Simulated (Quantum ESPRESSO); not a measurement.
Computed results, one entry a study.

```json
{"subject": "Ta (Im-3m): from the cell to the phonon bands", "lattice_ang": [[1.6225, 1.6225, 1.6225], [-1.6225, 1.6225, 1.6225], [-1.6225, -1.6225, 1.6225]], "atoms": [["Ta", 0.0, 0.0, 0.0]], "method": "DFT LDA, scalar-relativistic, plane waves, PseudoDojo norm-conserving pseudopotentials", "program": "Quantum ESPRESSO 7.5", "settings_of_one_run": "cutoff 64 Ry, 16×16×16 k-mesh, Marzari-Vanderbilt occupations, smearing width 0.02 Ry, response threshold 1.00e-18, 4×4×4 q-mesh", "notes": "Spin-orbit coupling is left out, which can matter for the heavy elements here. In a metal the frequencies hang on the k mesh and the smearing, most of all near Kohn anomalies.", "results": {"space_group_after_relaxation": "Im-3m", "volume_per_atom": "17.1 Å³", "q_mesh": "4×4×4", "lowest_mode_on_the_q_mesh_acoustic_ones_at_the_zone_centre_apart": "63.8 cm⁻¹", "zero_point_energy_per_atom": "21.1 meV", "heat_capacity_at_300_k": "24.3 J/(mol atoms K)", "vibrational_entropy_at_300_k": "41.9 J/(mol atoms K)", "imaginary_modes_on_the_q_mesh": "none"}}
```

Wall times in the study that this comes from, which may hold more runs than are used here (LDA, Ta, 1 atom), on shared hosts:

| program | run | k-mesh | cutoff | q-mesh | hardware | runs | wall time |
| --- | --- | --- | --- | --- | --- | --- | --- |
| Quantum ESPRESSO's pw.x | SCF | 8×8×8 | 64 Ry | – | 4 MPI ranks of Arm Neoverse V1 | 1 | 1.7 s |
| Quantum ESPRESSO's pw.x | cell relaxation | 16×16×16 | 77 Ry | – | 4 MPI ranks of Arm Neoverse V1 | 1 | 24 s |
| Quantum ESPRESSO's pw.x | SCF | 16×16×16 | 64 Ry | – | 4 MPI ranks of Arm Neoverse V1 | 1 | 6.9 s |
| Quantum ESPRESSO's ph.x | phonons by linear response | 16×16×16 | 64 Ry | 4×4×4 | 4 MPI ranks of Arm Neoverse V1 | 1 | 41 min |
| Quantum ESPRESSO's q2r.x | real-space force constants | 16×16×16 | 64 Ry | 4×4×4 | 1 thread of Arm Neoverse V1 | 1 | 0.45 s |
| Quantum ESPRESSO's matdyn.x | phonon dispersion | 16×16×16 | 64 Ry | 4×4×4 | 1 thread of Arm Neoverse V1 | 2 | 0.45 s each |
| Quantum ESPRESSO's matdyn.x | phonon density of states | 16×16×16 | 64 Ry | 4×4×4 | 1 thread of Arm Neoverse V1 | 1 | 3.5 s |

Each time is that of one step. Some steps read the files of earlier runs, which need not all be listed here.

[Host names and launcher messages were left out of these logs when they were recorded.]

[Logs are printed without paths, hosts, clocks, repeated set-up lines and the standing remarks that a program may print on its own settings, such as how far it seeks lower states.]

[Hosts, paths, dates, database ids (printed as entryN), source tags and the programs' standing remarks are cut or masked in the printed files.]
